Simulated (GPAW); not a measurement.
# Calculated records

**Screening of a field by a 9-layer slab of Al(110)**

The cell holds 9 atoms: 9 Al. Cell: a = 4.050 Å, b = 2.864 Å, c = 27.455 Å, α = 90.0°, β = 90.0°, γ = 90.0°. Vacuum lies along c.

| Quantity | Value |
| --- | --- |
| method | GPAW, PAW setups; slab in vacuum (and 2 further levels or steps) |
| program | GPAW 26.7.0 |
| settings of one run | mode pw, cutoff 400 eV, PBE, k mesh (8, 11), fermi-dirac smearing, smearing width 0.1 eV, nbands 200, dipole on, probe 5.8 Å |
| cost | 10 runs, 19 min in all on 1 thread of AMD EPYC 7R13 (Zen 3), shared host (the runs of this entry) |
| notes | The in-plane lattice was kept as typed, which isn’t the functional’s own and leaves some strain; spin-orbit coupling and temperature are left out. |
| work function, both faces | 4.15 eV |
| dipole along the normal | 1.5e-4 e Å |
| induced dipole per field | 0.936 e Å per V/Å |
| out-of-plane polarisability per area, α/(ε0 A) | 14.6 Å |

The field induces 0.936 e Å per V/Å, a polarisable thickness α/(ε0 A) of 14.6 Å beside 11.4 Å between the outermost nuclei. A perfect conductor would give the distance between its two image planes; a dielectric of thickness t gives t(1 - 1/ε). The measured value for this face is 4.23 eV (as compiled in "Properties of real metallic surfaces: Effects of density functional semilocality and van der Waals nonlocality", 2017, arxiv:1702.08515); the relaxed upper face lies 0.079 eV under it with PBE. Measured work functions scatter by a tenth of an eV or more between methods.

[Hosts, paths, dates, database ids (printed as entryN), source tags and the programs' standing remarks are cut or masked in the printed files.]
